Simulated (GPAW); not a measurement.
Entries from a set of simulations; values are calculated unless marked as measured.

### Dielectric function and optical constants of MgTe

Symmetry: P6_3mc, No. 186, hexagonal system. The conventional cell has a = 4.520 Å, b = 4.520 Å, c = 7.330 Å, α = 90.00°, β = 90.00°, γ = 120.00°. Te has 4 Mg at 2.74 to 2.82 Å nearest. Nearest to Mg lie 4 Te at 2.74 to 2.82 Å. Farther neighbours and most contacts between anions are not listed.

| Property | Result |
| --- | --- |
| method | DFT, LDA, plane-wave PAW (GPAW data sets), scalar-relativistic, RPA, optical limit (and 2 further levels or steps) |
| program | GPAW 26.7.0 |
| settings of one run | response mesh 12×12×6, line width 0.2 eV, local field cutoff 30 eV, cutoff 400 eV, RPA kernel |
| cost | 3 runs, 15 min in all on 1 thread of Arm Neoverse V1, shared host (the runs of this entry) |
| notes | Excitons and phonon-assisted transitions are missing; LDA gaps are as a rule too small, which pulls the onset down and ε∞ up. Spin-orbit coupling is left out although heavy atoms are present. |
| electronic dielectric constant ε∞, mean over x, y and z (by symmetry where fewer were run) (RPA) | 5.29 |
| main peak of Im epsilon, first axis | 4.46 eV |
| centre of weight of the strongest loss peak in the window, first axis | 13.3 eV |

At this level (LDA, RPA) MgTe has a mean ε∞ = 5.29 and n = 2.31 at 1550 nm (E ∥ x), and Im ε peaks at 4.5 eV (E ∥ x). On the mesh the gap is 2.33 eV and the least direct gap 2.33 eV.

[Hosts, paths, dates, database ids (printed as entryN), source tags and the programs' standing remarks are cut or masked in the printed files.]
